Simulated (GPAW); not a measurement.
# Zr L₃-edge XANES of Zr on a B site (antisite) in ZrB

Aim: near-edge spectra at the defect, next to it and farther off in Zr on a B site (antisite) in ZrB.

Method: X-ray absorption from dipole matrix elements to empty bands, plane-wave PAW PBE, in GPAW 26.7.0.

### 1. The starting structure

The cell holds 16 atoms: 9 Zr and 7 B. Cell: a = 6.576 Å, b = 6.576 Å, c = 6.576 Å, α = 60.0°, β = 60.0°, γ = 60.0°. It derives from ZrB. Zr on a B site (antisite), neutral, in a 16-site supercell of ZrB.

Coordinates:

```cif
data_structure
_symmetry_space_group_name_H-M 'P 1'
_symmetry_Int_Tables_number 1
_cell_length_a 6.5761
_cell_length_b 6.5761
_cell_length_c 6.5761
_cell_angle_alpha 60.000
_cell_angle_beta 60.000
_cell_angle_gamma 60.000
_cell_volume 201.09
loop_
_atom_site_label
_atom_site_type_symbol
_atom_site_fract_x
_atom_site_fract_y
_atom_site_fract_z
_atom_site_occupancy
Zr1 Zr 0.00000 0.00000 0.00000 1
Zr2 Zr 0.00000 0.00000 0.50000 1
Zr3 Zr 0.00000 0.50000 0.00000 1
Zr4 Zr 0.50000 0.00000 0.00000 1
Zr5 Zr 0.00000 0.50000 0.50000 1
Zr6 Zr 0.50000 0.00000 0.50000 1
Zr7 Zr 0.50000 0.50000 0.00000 1
Zr8 Zr 0.50000 0.50000 0.50000 1
Zr9 Zr 0.25000 0.25000 0.25000 1
B10 B 0.25000 0.25000 0.75000 1
B11 B 0.25000 0.75000 0.25000 1
B12 B 0.75000 0.25000 0.25000 1
B13 B 0.25000 0.75000 0.75000 1
B14 B 0.75000 0.25000 0.75000 1
B15 B 0.75000 0.75000 0.25000 1
B16 B 0.75000 0.75000 0.75000 1
```

### 2. Relaxation

The cell was built by hand, so its atoms are relaxed first: near-edge features follow bond lengths closely.

File relax.py:

```python
import numpy as np
from ase import Atoms
from ase.parallel import parprint, paropen
from gpaw import GPAW, PW, FermiDirac, Mixer, MixerDif, setup_paths
from ase.optimize import BFGS

atoms = Atoms('Zr9B7',
    cell=[[0, 4.65, 4.65],
     [4.65, 0, 4.65],
     [4.65, 4.65, 0]],
    scaled_positions=[[0, 0, 0],
     [0, 0, 0.5],
     [0, 0.5, 0],
     [0.5, 0, 0],
     [0, 0.5, 0.5],
     [0.5, 0, 0.5],
     [0.5, 0.5, 0],
     [0.5, 0.5, 0.5],
     [0.25, 0.25, 0.25],
     [0.25, 0.25, 0.75],
     [0.25, 0.75, 0.25],
     [0.75, 0.25, 0.25],
     [0.25, 0.75, 0.75],
     [0.75, 0.25, 0.75],
     [0.75, 0.75, 0.25],
     [0.75, 0.75, 0.75]],
    magmoms=[0.0, 0.0, 0.0, 0.0, 0.0, 0.0, 0.0, 0.0, 0.5, 0.0, 0.0, 0.0, 0.0, 0.0, 0.0, 0.0],
    pbc=True)
atoms.calc = GPAW(legacy_gpaw=True, mode=PW(400, force_complex_dtype=True), xc='PBE', setups={},
    kpts={'size': (3, 3, 3), 'gamma': True}, occupations=FermiDirac(0.08),
    charge=0, mixer=MixerDif(0.05, 8, 50), maxiter=150,
    convergence={'density': 0.0001, 'eigenstates': 1e-6}, txt='relax.txt')
steps = []
opt = BFGS(atoms, logfile='-')
opt.attach(lambda: steps.append([atoms.get_potential_energy(), float(np.linalg.norm(atoms.get_forces(), axis=1).max())]))
done = opt.run(fmax=0.06, steps=35)
out = dict(done=bool(done), steps=steps, frac=atoms.get_scaled_positions().tolist())
import json
with paropen('out.json', 'w') as f:
    json.dump(out, f)
```

Started as:

```sh
OMP_NUM_THREADS=1 mpirun -n 4 gpaw python relax.py
```

Numbers of over 12 decimals in the logs are rounded to 6 here.

Log:

```text
Input parameters:
  convergence: {density: 0.0001,
                eigenstates: 1e-06}
  kpts: {gamma: True,
         size: (3, 3, 3)}
  maxiter: 150
  mixer: {backend: pulay,
          beta: 0.05,
          method: difference,
          nmaxold: 8,
          weight: 50}
  mode: {ecut: 400.0,
         force_complex_dtype: True,
         name: pw}
  occupations: {fixmagmom: False,
                name: fermi-dirac,
[...]
Fermi level: 11.76759

No gap
No difference between direct/indirect transitions

Forces in eV/Ang:
[...]
14 B     0.00000    0.00000    0.00000
 15 B     0.00000   -0.00000    0.00000
Step     Time          Energy          fmax
BFGS:    0 23:41:16     -107.658269        4.284916
BFGS:    1 23:41:40     -108.866902        2.284383
BFGS:    2 23:42:14     -109.328487        0.096813
BFGS:    3 23:42:31     -109.329196        0.000879
[key lines of the parts left out:]
Converged after 9 iterations.
Dipole moment: (10.597571, 10.597571, 10.597571) |e|*Ang
Free energy:   -109.329196
```

Wall time 2 min (4 MPI ranks of Arm Neoverse V1, shared host); peak memory 0.5 GiB.

In 3 steps the energy fell by 1650 meV (energies extrapolated to zero smearing) and the largest force to 0.001 eV/Å. Atom 2 (Zr; the text counts from 1, the script from 0) is among those that moved most, by 0.13 Å.

### 3. Ground state of the crystal

A plain self-consistent run shows whether there is a gap and which moments survive; both decide the set-up of the core-hole run.

File scf.py:

```python
import numpy as np
from ase import Atoms
from ase.parallel import parprint, paropen
from gpaw import GPAW, PW, FermiDirac, Mixer, MixerDif, setup_paths
from gpaw.test import gen
setup_paths.insert(0, '.')
gen('Zr', name='nch2p', xcname='PBE', corehole=(2, 1, 0), write_xml=True)
from gpaw.mpi import world
world.barrier()

atoms = Atoms('Zr9B7',
    cell=[[0, 4.65, 4.65],
     [4.65, 0, 4.65],
     [4.65, 4.65, 0]],
    scaled_positions=[[0, 0, 0],
     [0.9862076, 0.9862076, 0.5137924],
     [0.9862076, 0.5137924, 0.9862076],
     [0.5137924, 0.9862076, 0.9862076],
     [0.9862076, 0.5137924, 0.5137924],
     [0.5137924, 0.9862076, 0.5137924],
     [0.5137924, 0.5137924, 0.9862076],
     [0.5, 0.5, 0.5],
     [0.25, 0.25, 0.25],
     [0.25, 0.25, 0.75],
     [0.25, 0.75, 0.25],
     [0.75, 0.25, 0.25],
     [0.25, 0.75, 0.75],
     [0.75, 0.25, 0.75],
     [0.75, 0.75, 0.25],
     [0.75, 0.75, 0.75]],
    magmoms=[0.0, 0.0, 0.0, 0.0, 0.0, 0.0, 0.0, 0.0, 0.5, 0.0, 0.0, 0.0, 0.0, 0.0, 0.0, 0.0],
    pbc=True)
atoms.calc = calc = GPAW(legacy_gpaw=True, mode=PW(400, force_complex_dtype=True), xc='PBE', setups={8: 'nch2p'},
    kpts={'size': (5, 5, 5), 'gamma': True}, occupations=FermiDirac(0.05),
    charge=0, mixer=MixerDif(0.05, 8, 50), maxiter=150,
    convergence={'density': 0.0001, 'eigenstates': 1e-6}, txt='scf.txt')
energy = atoms.get_potential_energy() + calc.get_reference_energy()
ef = calc.get_fermi_level()
out = dict(energy=energy, fermi=ef, forces=atoms.get_forces().tolist(), magmoms=atoms.get_magnetic_moments().tolist())
parprint(f'all-electron energy {energy:.4f} eV, Fermi level {ef:.4f} eV')
ev = np.array([[calc.get_eigenvalues(k, s) for k in range(len(calc.get_ibz_k_points()))] for s in range(calc.get_number_of_spins())])
out['homo'], out['lumo'], out['counts'] = ev[ev < ef].max(), ev[ev > ef].min(), sorted(set((ev < ef).sum((0, 2)).tolist()))
out['filled'] = (ev[:, 0] < ef).sum(1).tolist()
import json
with paropen('out.json', 'w') as f:
    json.dump(out, f)
```

Started as:

```sh
OMP_NUM_THREADS=1 mpirun -n 4 gpaw python scf.py
```

Log:

```text
Input parameters:
  convergence: {density: 0.0001,
                eigenstates: 1e-06}
  kpts: {gamma: True,
         size: (5, 5, 5)}
  maxiter: 150
  mixer: {backend: pulay,
          beta: 0.05,
          method: difference,
          nmaxold: 8,
          weight: 50}
  mode: {ecut: 400.0,
         force_complex_dtype: True,
         name: pw}
  occupations: {fixmagmom: False,
                name: fermi-dirac,
                width: 0.05}
  setups: {8: nch2p}
  xc: PBE

Initialize ...

[... PAW data sets ...]

Reference energy: -885728.569124  # eV

Spin-polarized calculation.
Initial magnetic moment: 0.500000

[... convergence settings ...]
Symmetries present (total): 24
  [... symmetry matrices ...]

125 k-points: 5 x 5 x 5 Monkhorst-Pack grid
10 k-points in the irreducible part of the Brillouin zone
       k-points in crystal coordinates                weights
   0:     0.00000000    0.00000000    0.00000000          1/125
   1:     0.20000000    0.20000000    0.00000000          6/125
   2:     0.20000000    0.20000000    0.20000000          8/125
   3:     0.40000000    0.20000000   -0.20000000         24/125
   4:     0.40000000    0.20000000    0.20000000         12/125
   5:     0.40000000    0.40000000   -0.40000000         24/125
   6:     0.40000000    0.40000000   -0.20000000         12/125
   7:     0.40000000    0.40000000    0.00000000          6/125
   8:     0.40000000    0.40000000    0.20000000         24/125
   9:     0.40000000    0.40000000    0.40000000          8/125

Wave functions: Plane wave expansion
  Cutoff energy: 400.000 eV
  Number of coefficients (min, max): 3639, 3695
  Pulay-stress correction: 0.000000 eV/Ang^3 (de/decut=0.000000)
  Using FFTW library
  Wavefunction extrapolation:
    Improved wavefunction reuse through dual PAW basis

Occupation numbers: Fermi-Dirac:
  width: 0.0500  # eV

Eigensolver
   Davidson(niter=2)

Densities:
  Coarse grid: 32*32*32 grid
  Fine grid: 64*64*64 grid
  Total Charge: 0.000000

Density mixing:
  Method: difference
  Backend: pulay
  Linear mixing parameter: 0.05
  old densities: 8
  Width of damping distribution: 1.1
  Damping of long wavelength oscillations: 50

[... Hamiltonian set-up ...]
Number of atoms: 16
Number of atomic orbitals: 145
Number of bands in calculation: 82
Number of valence electrons: 129
Bands to converge: occupied

... initialized

Initializing position-dependent things.

Density initialized from atomic densities
Creating initial wave functions:
  82 bands from LCAO basis set

                            Zr
                              Zr

                       Zr   B     Zr
                     B     Zr
                       B    Zr

                B    Zr    B
                    B

                     B
              Zr

       Zr

Atomic positions and initial magnetic moments

Positions:
   0 Zr     0.000000    0.000000    0.000000    ( 0.0000,  0.0000,  0.0000)
   1 Zr     6.975000    6.975000    9.171731    ( 0.0000,  0.0000,  0.0000)
   2 Zr     6.975000    9.171731    6.975000    ( 0.0000,  0.0000,  0.0000)
   3 Zr     9.171731    6.975000    6.975000    ( 0.0000,  0.0000,  0.0000)
   4 Zr     4.778269    6.975000    6.975000    ( 0.0000,  0.0000,  0.0000)
   5 Zr     6.975000    4.778269    6.975000    ( 0.0000,  0.0000,  0.0000)
   6 Zr     6.975000    6.975000    4.778269    ( 0.0000,  0.0000,  0.0000)
[...]
13 B      4.650000    6.975000    4.650000    ( 0.0000,  0.0000,  0.0000)
  14 B      4.650000    4.650000    6.975000    ( 0.0000,  0.0000,  0.0000)
  15 B      6.975000    6.975000    6.975000    ( 0.0000,  0.0000,  0.0000)

Unit cell:
           periodic     x           y           z      points  spacing
  1. axis:    yes    0.000000    4.650000    4.650000    32     0.1678
  2. axis:    yes    4.650000    0.000000    4.650000    32     0.1678
[...]
iter:  20  -109.203629c  -4.18  -3.86    +0.0000
iter:  21  -109.203236c  -4.39  -3.40    +0.0000
iter:  22  -109.203214c  -5.89  -4.15c   +0.0000
iter:  23  -109.203233c  -5.35  -4.06c   +0.0000
iter:  24  -109.203217c  -6.92c -4.23c   +0.0000

Converged after 24 iterations.

Dipole moment: (10.588461, 10.588461, 10.588461) |e|*Ang

Total magnetic moment: (0.000000, 0.000000, 0.000001)
Local magnetic moments:
   0 Zr ( 0.000000,  0.000000, -0.000000)
   1 Zr ( 0.000000,  0.000000, -0.000000)
   2 Zr ( 0.000000,  0.000000, -0.000000)
   3 Zr ( 0.000000,  0.000000, -0.000000)
   4 Zr ( 0.000000,  0.000000, -0.000000)
   5 Zr ( 0.000000,  0.000000, -0.000000)
   6 Zr ( 0.000000,  0.000000, -0.000000)
   7 Zr ( 0.000000,  0.000000, -0.000000)
   8 Zr ( 0.000000,  0.000000,  0.000000)
   9 B  ( 0.000000,  0.000000, -0.000000)
  10 B  ( 0.000000,  0.000000, -0.000000)
  11 B  ( 0.000000,  0.000000, -0.000000)
  12 B  ( 0.000000,  0.000000, -0.000000)
  13 B  ( 0.000000,  0.000000, -0.000000)
  14 B  ( 0.000000,  0.000000, -0.000000)
  15 B  ( 0.000000,  0.000000, -0.000000)

Energy contributions relative to reference atoms: (reference = -885728.569124)

Kinetic:       +264.151899
Potential:     -214.359161
External:        +0.000000
XC:            -161.145812
Entropy (-ST):   -0.061254
Local:           +2.180484
SIC:             +0.000000
--------------------------
Free energy:   -109.233844
Extrapolated:  -109.203217

Spin contamination: 0.000000 electrons
Showing only first 2 kpts
                      Up                     Down
 Kpt  Band  Eigenvalues  Occupancy  Eigenvalues  Occupancy
  0    62     11.10092    0.99997     11.10092    0.99997
  0    63     12.13169    0.00004     12.13169    0.00004
  0    64     12.13169    0.00004     12.13169    0.00004
  0    65     12.13169    0.00004     12.13169    0.00004

  1    62     11.80424    0.02517     11.80424    0.02517
  1    63     11.84610    0.01106     11.84610    0.01106
  1    64     12.03356    0.00026     12.03356    0.00026
  1    65     12.13738    0.00003     12.13738    0.00003

Fermi level: 11.62141

No gap
No difference between direct/indirect transitions

Forces in eV/Ang:
  0 Zr    0.00000   -0.00000   -0.00000
  1 Zr    0.00000    0.00000   -0.14862
  2 Zr    0.00000   -0.14862   -0.00000
  3 Zr   -0.14862   -0.00000    0.00000
  4 Zr    0.14862    0.00000   -0.00000
  5 Zr    0.00000    0.14862    0.00000
  6 Zr    0.00000    0.00000    0.14862
[...]
13 B    -0.00000    0.00000    0.00000
 14 B     0.00000   -0.00000    0.00000
 15 B     0.00000    0.00000   -0.00000
Scalar-relativistic atomic PBE calculation for Zr (Zirconium, Z=40)
Core hole in 2p state (2p occupation: 6.0)
750 radial gridpoints.
|------------------------------------------------|
|------------------------------------------------|
[... the atom generator's iteration count ...]

Energy contributions:
-------------------------
Kinetic:    +3697.356999
XC:          -113.874812
Potential:  -7181.004643
-------------------------
Total:      -3597.522456

state      eigenvalue         ekin         rmax
-----------------------------------------------
1s^2.0 :  -654.617466   831.358724        0.024
2s^2.0 :   -90.722655   166.834672        0.137
2p^6.0 :   -80.942409   161.053569        0.109
3s^2.0 :   -14.868161    42.914655        0.408
3p^6.0 :   -11.674578    39.551555        0.402
3d^10.0:    -6.420682    34.317204        0.347
4s^2.0 :    -2.002043     8.963425        1.078
4p^6.0 :    -1.193129     7.088023        1.180
4d^2.0 :    -0.132306     2.901221        1.595
5s^2.0 :    -0.163087     1.040343        3.155
5p^0.0 :    -0.054032     0.527201        4.133
-----------------------------------------------
(units: Bohr and Hartree)

Generating PAW setup
Kinetic energy of the core from tauc = 3693.204002
Cutoffs:
rc(s)=2.500
rc(p)=2.520
rc(d)=2.350
rc(vbar)=2.400
rc(comp)=2.370
rc(nct)=2.520

Kinetic energy of the core states: 3629.018882
Charge: 0.0
Core electrons: 28.0
Valence electrons: 12.0
Pseudo-core charge: 0.001344
Shape function alpha=1.780
Pseudo-electron charge 7.294080
state    eigenvalue         norm
--------------------------------
4s(2) :    -2.002043     0.558495
5s(2) :    -0.163087     0.972622
4p(6) :    -1.193129     0.434398
5p(0) :    -0.054032     0.977155
4d(2) :    -0.132306     0.812057
*d    :     0.867694
--------------------------------

Diagonalizing with gridspacing h=0.050

state   all-electron     PAW
-------------------------------
4s:      -2.002043    -2.002539
4p:      -1.193129    -1.193849
4d:      -0.132306    -0.132763
*f:                    0.061535
-------------------------------
all-electron energy -885837.7723 eV, Fermi level 11.6214 eV
```

Run time: 1.7 min. Hardware: 4 MPI ranks; peak memory 0.38 GiB.

The mesh shows no gap, so the system is treated as a metal and the core electron is put at the Fermi level (neutral cell).

### 4. Cell without a hole, the energy reference

The photon energy needs a difference of total energies, so the cell and mesh of the coming hole run are first run without a hole.

scf.py: that of step 3 with these lines changed.

```diff
@@ -33,3 +33,3 @@
 atoms.calc = calc = GPAW(legacy_gpaw=True, mode=PW(400, force_complex_dtype=True), xc='PBE', setups={8: 'nch2p'},
-    kpts={'size': (5, 5, 5), 'gamma': True}, occupations=FermiDirac(0.05),
+    kpts={'size': (4, 4, 4), 'gamma': True}, occupations=FermiDirac(0.1),
     charge=0, mixer=MixerDif(0.05, 8, 50), maxiter=150,
```

Log:

```text
Input parameters:
  convergence: {density: 0.0001,
                eigenstates: 1e-06}
  kpts: {gamma: True,
         size: (4, 4, 4)}
  maxiter: 150
  mixer: {backend: pulay,
          beta: 0.05,
          method: difference,
          nmaxold: 8,
          weight: 50}
  mode: {ecut: 400.0,
         force_complex_dtype: True,
         name: pw}
  occupations: {fixmagmom: False,
                name: fermi-dirac,
[...]
5s(2) :    -0.163087     0.972622
4p(6) :    -1.193129     0.434398
5p(0) :    -0.054032     0.977155
4d(2) :    -0.132306     0.812057
*d    :     0.867694
--------------------------------

Diagonalizing with gridspacing h=0.050

state   all-electron     PAW
-------------------------------
4s:      -2.002043    -2.002539
4p:      -1.193129    -1.193849
4d:      -0.132306    -0.132763
*f:                    0.061535
-------------------------------
all-electron energy -885837.7316 eV, Fermi level 11.6199 eV
[key lines of the parts left out:]
Converged after 27 iterations.
Dipole moment: (10.580220, 10.580220, 10.580220) |e|*Ang
Free energy:   -109.300703
Fermi level: 11.61989
```

Elapsed: 91 s, on 4 MPI ranks; peak memory 0.54 GiB.

Reference energy: -885837.732 eV with the cores included.

(Part 1 of 3 ends here.)

[Banner, clock and machine lines of the logs are left out without a mark of their own.]

[Logs are printed without paths, hosts, clocks, repeated set-up lines and the standing remarks that a program may print on its own settings, such as how far it seeks lower states.]

[Hosts, paths, dates, database ids (printed as entryN), source tags and the programs' standing remarks are cut or masked in the printed files.]

[Lists of maxima count a maximum above −3 eV only where it reaches 4 % of the highest in the window and stands out from its surroundings by 2 % of it (1.5 % where it reaches 55 %); shoulders and weaker maxima are passed over, and of the rest the first, up to two pre-edge ones and the few strongest are named.]
